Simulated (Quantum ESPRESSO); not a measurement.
## AlAs (F-43m): potentials for phonons

Wanted: the same phonon run on AlAs (F-43m) at several levels.

Program: Quantum ESPRESSO 7.5. Level of theory: DFT LDA, scalar-relativistic, plane waves, PseudoDojo norm-conserving pseudopotentials. Results are calculated unless marked as measured.

## 1. The starting structure

Symmetry: F-43m, No. 216, cubic system. The conventional cell has a = 5.661 Å, b = 5.661 Å, c = 5.661 Å, α = 90.00°, β = 90.00°, γ = 90.00°. Nearest to Al lie 4 As at 2.45 Å. Nearest to As lie 4 Al at 2.45 Å. Farther neighbours are not listed.

As a file:

```cif
data_structure
_symmetry_space_group_name_H-M 'F-43m'
_symmetry_Int_Tables_number 216
_cell_length_a 5.6608
_cell_length_b 5.6608
_cell_length_c 5.6608
_cell_angle_alpha 90.000
_cell_angle_beta 90.000
_cell_angle_gamma 90.000
_cell_volume 181.40
loop_
_atom_site_label
_atom_site_type_symbol
_atom_site_symmetry_multiplicity
_atom_site_Wyckoff_symbol
_atom_site_fract_x
_atom_site_fract_y
_atom_site_fract_z
_atom_site_occupancy
Al1 Al 4 a 0.00000 0.00000 0.00000 1
As1 As 4 d 0.25000 0.25000 0.75000 1
```

## 2. A probe with smearing

Before anything dear is run, a loose run with smearing shows whether this is a metal and how far the cell is from rest.

Contents of probe.in:

```
&CONTROL
  calculation = 'scf'
  prefix      = 'x'
  outdir      = './tmp'
  pseudo_dir  = './pseudo'
  tprnfor     = .true.
  tstress     = .true.
  verbosity   = 'high'
/
&SYSTEM
  ibrav       = 0
  nat         = 2
  ntyp        = 2
  ecutwfc     = 80.0
  occupations = 'smearing'
  smearing    = 'gaussian'
  degauss     = 0.01
/
&ELECTRONS
  conv_thr         = 1.0d-07
  mixing_beta      = 0.7
  electron_maxstep = 100
/
ATOMIC_SPECIES
 Al     26.9815  Al.upf
 As     74.9216  As.upf
CELL_PARAMETERS angstrom
    -2.830400000    0.000000000    2.830400000
     0.000000000    2.830400000    2.830400000
    -2.830400000    2.830400000    0.000000000
ATOMIC_POSITIONS crystal
 Al     0.000000000   0.000000000   0.000000000
 As     0.250000000   0.250000000   0.250000000
K_POINTS automatic
 6 6 6 0 0 0
```

Launch:

```sh
$ OMP_NUM_THREADS=1 mpirun -n 8 pw.x -nk 8 -in probe.in > probe.out
```

What it wrote:

```text
[banners, grids, parts of the stress and lines that vanish by symmetry left out]
Program PWSCF v.7.5
     Message from routine setup:
     using ibrav=0 with symmetry is DISCOURAGED, use correct ibrav instead
[...]
kinetic-energy cutoff     =      80.0000  Ry
     charge density cutoff     =     320.0000  Ry
     scf convergence threshold =      1.0E-07
[...]
Exchange-correlation= SLA  PW   NOGX NOGC
                           (   1   4   0   0   0   0   0)
[...]
24 Sym. Ops. (no inversion) found
[...]
(     0          1          0      )
                  (     0          0          1      )
[...]
(  0.0000000  1.0000000  0.0000000 )
                  ( -0.0000000 -0.0000000  1.0000000 )
[...]
(     1          0         -1      )
                  (     0          0         -1      )
[...]
(  0.0000000  1.0000000  0.0000000 )
[...]
(    -1          0          1      )
                  (    -1          0          0      )
[...]
( -0.0000000 -0.0000000  1.0000000 )
                  (  0.0000000 -1.0000000 -0.0000000 )
[...]
number of k points=    16  Gaussian smearing, width (Ry)=  0.0100
[...]
End of self-consistent calculation
[...]
the Fermi energy is     6.8683 ev
!    total energy              =    -216.74324414 Ry
[...]
convergence has been achieved in   6 iterations
[...]
atom    1 type  1   force =    -0.00000000   -0.00000000    0.00000000
     atom    2 type  2   force =     0.00000000    0.00000000   -0.00000000
[...]
Total force =     0.000000     Total SCF correction =     0.000000
[...]
total   stress  (Ry/bohr**3)                   (kbar)     P=      -15.22
[...]
XML data file, charge density, pseudopotentials, collected wavefunctions

   JOB DONE.
```

Wall time 4.6 s (8 MPI ranks of Intel Xeon at 2.70GHz, shared host).

Numbers from this step:

- volume per atom: 22.67 Å³
- pressure: -1.522 GPa
- gap on the k-mesh: 1.349 eV

A gap of 1.3 eV opens on this mesh, so the crystal is taken as an insulator; the start stands at -1.5 GPa.

## 3. Relaxing the cell and atoms

Frequencies change by per cents with a per cent of volume, so the structure is first brought to rest at this level of theory.

Contents of relax.in:

```
&CONTROL
  calculation   = 'vc-relax'
  prefix        = 'x'
  outdir        = './tmp'
  pseudo_dir    = './pseudo'
  tprnfor       = .true.
  tstress       = .true.
  forc_conv_thr = 2.0d-05
  etot_conv_thr = 1.0d-07
  nstep         = 40
/
&SYSTEM
  ibrav       = 0
  nat         = 2
  ntyp        = 2
  ecutwfc     = 80.0
  occupations = 'fixed'
  nbnd        = 11
/
&ELECTRONS
  conv_thr         = 1.0d-11
  mixing_beta      = 0.7
  electron_maxstep = 100
/
&IONS
/
&CELL
  press_conv_thr = 0.2
/
ATOMIC_SPECIES
 Al     26.9815  Al.upf
 As     74.9216  As.upf
CELL_PARAMETERS angstrom
    -2.830400000    0.000000000    2.830400000
     0.000000000    2.830400000    2.830400000
    -2.830400000    2.830400000    0.000000000
ATOMIC_POSITIONS crystal
 Al     0.000000000   0.000000000   0.000000000
 As     0.250000000   0.250000000   0.250000000
K_POINTS automatic
 10 10 10 0 0 0
```

Launch:

```sh
$ OMP_NUM_THREADS=1 mpirun -n 8 pw.x -nk 8 -in relax.in > relax.out
```

What it wrote:

```text
[banners, grids, parts of the stress and lines that vanish by symmetry left out]
[banner, memory and clock lines left out]
Program PWSCF v.7.5

[...]
kinetic-energy cutoff     =      80.0000  Ry
     charge density cutoff     =     320.0000  Ry
     scf convergence threshold =      1.0E-11
[...]
energy convergence thresh.=      1.0E-07
     force convergence thresh. =      2.0E-05
     press convergence thresh. =      2.0E-01
     Exchange-correlation= SLA  PW   NOGX NOGC
                           (   1   4   0   0   0   0   0)
[...]
24 Sym. Ops. (no inversion) found
[...]
number of k points=    47
[...]
End of self-consistent calculation
[...]
highest occupied, lowest unoccupied level (ev):     6.2467    7.6013
!    total energy              =    -216.74419639 Ry
[...]
convergence has been achieved in  10 iterations
[...]
atom    1 type  1   force =    -0.00000000   -0.00000000    0.00000000
     atom    2 type  2   force =    -0.00000000    0.00000000    0.00000000
     Total force =     0.000000     Total SCF correction =     0.000000
[...]
total   stress  (Ry/bohr**3)                   (kbar)     P=      -15.27
[...]
number of bfgs steps    =   0
[...]
CELL_PARAMETERS (angstrom)
[...]
ATOMIC_POSITIONS (crystal)
Al               0.0000000000        0.0000000000       -0.0000000000
As               0.2500000000        0.2500000000        0.2500000000
[...]
New effective cutoffs (rho, wfc):  320.08   80.41
[...]
End of self-consistent calculation
[...]
highest occupied, lowest unoccupied level (ev):     6.3327    7.6746
!    total energy              =    -216.74439673 Ry
[...]
convergence has been achieved in   5 iterations
[...]
atom    1 type  1   force =    -0.00000000    0.00000000    0.00000000
     atom    2 type  2   force =    -0.00000000    0.00000000   -0.00000000
     Total force =     0.000000     Total SCF correction =     0.000000
[...]
total   stress  (Ry/bohr**3)                   (kbar)     P=       -9.51
[...]
number of bfgs steps    =   1
[...]
CELL_PARAMETERS (angstrom)
[...]
ATOMIC_POSITIONS (crystal)
Al               0.0000000000        0.0000000000       -0.0000000000
As               0.2500000000        0.2500000000        0.2500000000
[...]
New effective cutoffs (rho, wfc):  322.60   81.04
[...]
End of self-consistent calculation
[...]
highest occupied, lowest unoccupied level (ev):     6.4633    7.7858
!    total energy              =    -216.74451897 Ry
[...]
convergence has been achieved in   7 iterations
[...]
atom    1 type  1   force =     0.00000000   -0.00000000    0.00000000
     atom    2 type  2   force =     0.00000000   -0.00000000   -0.00000000
     Total force =     0.000000     Total SCF correction =     0.000000
[...]
total   stress  (Ry/bohr**3)                   (kbar)     P=       -0.57
[...]
number of bfgs steps    =   2
[...]
CELL_PARAMETERS (angstrom)
[...]
ATOMIC_POSITIONS (crystal)
[...]
New effective cutoffs (rho, wfc):  322.76   81.08
[...]
End of self-consistent calculation
[...]
highest occupied, lowest unoccupied level (ev):     6.4717    7.7929
!    total energy              =    -216.74451940 Ry
[...]
convergence has been achieved in   6 iterations
[...]
atom    1 type  1   force =     0.00000000    0.00000000    0.00000000
     atom    2 type  2   force =     0.00000000    0.00000000    0.00000000
     Total force =     0.000000     Total SCF correction =     0.000000
[...]
total   stress  (Ry/bohr**3)                   (kbar)     P=        0.01
[...]
number of bfgs steps    =   3
[...]
small trust_radius: resetting bfgs history
[...]
CELL_PARAMETERS (angstrom)
[...]
ATOMIC_POSITIONS (crystal)
[...]
New effective cutoffs (rho, wfc):  322.76   81.08
[...]
End of self-consistent calculation
[...]
highest occupied, lowest unoccupied level (ev):     6.4716    7.7928
!    total energy              =    -216.74451940 Ry
[...]
convergence has been achieved in   2 iterations
[...]
atom    1 type  1   force =    -0.00000000   -0.00000000   -0.00000000
     atom    2 type  2   force =     0.00000000    0.00000000    0.00000000
     Total force =     0.000000     Total SCF correction =     0.000000
[...]
total   stress  (Ry/bohr**3)                   (kbar)     P=        0.00
[...]
bfgs converged in   5 scf cycles and   4 bfgs steps
[...]
End of BFGS Geometry Optimization
     Final enthalpy           =    -216.7445193962 Ry
     File ./tmp/x.bfgs deleted, as requested
[...]
CELL_PARAMETERS (angstrom)
[...]
ATOMIC_POSITIONS (crystal)
Al               0.0000000000        0.0000000000       -0.0000000000
As               0.2500000000        0.2500000000        0.2500000000
[...]
Final scf calculation at the relaxed structure.
[...]
kinetic-energy cutoff     =      80.0000  Ry
     charge density cutoff     =     320.0000  Ry
     scf convergence threshold =      1.0E-13
[...]
press convergence thresh. =      2.0E-01
     Exchange-correlation= SLA  PW   NOGX NOGC
                           (   1   4   0   0   0   0   0)
[...]
24 Sym. Ops. (no inversion) found
[...]
number of k points=    47
[...]
c_bands:  1 eigenvalues not converged
[...]
End of self-consistent calculation
[...]
highest occupied, lowest unoccupied level (ev):     6.4716    7.7929
!    total energy              =    -216.74447731 Ry
[...]
convergence has been achieved in  12 iterations
[...]
atom    1 type  1   force =    -0.00000000   -0.00000000    0.00000000
     atom    2 type  2   force =     0.00000000    0.00000000   -0.00000000
     Total force =     0.000000     Total SCF correction =     0.000000
[...]
total   stress  (Ry/bohr**3)                   (kbar)     P=       -0.64
[...]
XML data file, charge density, pseudopotentials, collected wavefunctions
```

The job ended after 36 s (8 MPI ranks).

The steps of the relaxation:

```csv
step,energy less that of the first step (eV),largest force (eV/Å),pressure (GPa),volume (Å³)
1,0.0000,0.0000,-1.53,45.35
2,-0.0027,0.0000,-0.95,45.00
3,-0.0044,0.0000,-0.06,44.47
4,-0.0044,0.0000,0.00,44.44
5,-0.0044,0.0000,0.00,44.44
6,-0.0038,0.0000,-0.06,44.44
```

```csv
"conventional cell, symmetrised",before,after,change
a (Å),5.661,5.623,-0.7 %
b (Å),5.661,5.623,-0.7 %
c (Å),5.661,5.623,-0.7 %
volume (Å³/atom),22.67,22.22,-2.0 %
```

Final coordinates:

```xyz
2
Lattice="-2.8113 0.0000 2.8113 0.0000 2.8113 2.8113 -2.8113 2.8113 0.0000" Properties=species:S:1:pos:R:3 pbc="T T T"
Al    0.0000    0.0000    0.0000
As   -1.4057    1.4057    1.4057
```

The last row of the table of steps is pw.x's closing run on a basis chosen anew for the final cell, so its energy can jump.

Read from the output:

| Property | Result |
| --- | --- |
| volume per atom | 22.22 Å³ |
| pressure | -0.064 GPa |
| gap on the k-mesh | 1.321 eV |

The volume changes by -2.0 % from the cell with which this run began.

## 4. Ground state

Perturbation theory inherits every error of the wavefunctions, so the threshold is set near the limit of the arithmetic. With a gap, occupations are fixed, which also allows the response to an electric field.

Contents of scf.in:

```
&CONTROL
  calculation = 'scf'
  prefix      = 'x'
  outdir      = './tmp'
  pseudo_dir  = './pseudo'
  tprnfor     = .true.
  tstress     = .true.
/
&SYSTEM
  ibrav       = 0
  nat         = 2
  ntyp        = 2
  ecutwfc     = 80.0
  occupations = 'fixed'
  nbnd        = 11
/
&ELECTRONS
  conv_thr         = 1.0d-12
  mixing_beta      = 0.7
  electron_maxstep = 100
/
ATOMIC_SPECIES
 Al     26.9815  Al.upf
 As     74.9216  As.upf
CELL_PARAMETERS angstrom
    -2.811344032    0.000000000    2.811344032
     0.000000000    2.811344032    2.811344032
    -2.811344032    2.811344032    0.000000000
ATOMIC_POSITIONS crystal
 Al     0.000000000   0.000000000   0.000000000
 As     0.250000000   0.250000000   0.250000000
K_POINTS automatic
 12 12 12 0 0 0
```

Launch:

```sh
$ OMP_NUM_THREADS=1 mpirun -n 8 pw.x -nk 8 -in scf.in > scf.out
```

What it wrote:

```text
[banners, grids, parts of the stress and lines that vanish by symmetry left out]
[banner, memory and clock lines left out]
Program PWSCF v.7.5

[...]
kinetic-energy cutoff     =      80.0000  Ry
     charge density cutoff     =     320.0000  Ry
     scf convergence threshold =      1.0E-12
[...]
Exchange-correlation= SLA  PW   NOGX NOGC
                           (   1   4   0   0   0   0   0)
[...]
24 Sym. Ops. (no inversion) found
[...]
number of k points=    72
[...]
End of self-consistent calculation
[...]
highest occupied, lowest unoccupied level (ev):     6.4714    7.7929
!    total energy              =    -216.74449624 Ry
[...]
convergence has been achieved in  11 iterations
[...]
atom    1 type  1   force =    -0.00000000   -0.00000000    0.00000000
     atom    2 type  2   force =    -0.00000000    0.00000000    0.00000000
     Total force =     0.000000     Total SCF correction =     0.000000
[...]
total   stress  (Ry/bohr**3)                   (kbar)     P=       -0.62
[...]
XML data file, charge density, pseudopotentials, collected wavefunctions
```

The job ended after 16 s (8 MPI ranks; 2.1 min of CPU time).

Numbers from this step:

```
pressure          : -0.062 GPa
gap on the k-mesh : 1.322 eV
```

The cell stands at -0.062 GPa, close enough for phonons.

(Continued in part 2 of 3.)

[Host names and launcher messages were left out of these logs when they were recorded.]

[Logs are printed without paths, hosts, clocks, repeated set-up lines and the standing remarks that a program may print on its own settings, such as how far it seeks lower states.]

[Hosts, paths, dates, database ids (printed as entryN), source tags and the programs' standing remarks are cut or masked in the printed files.]
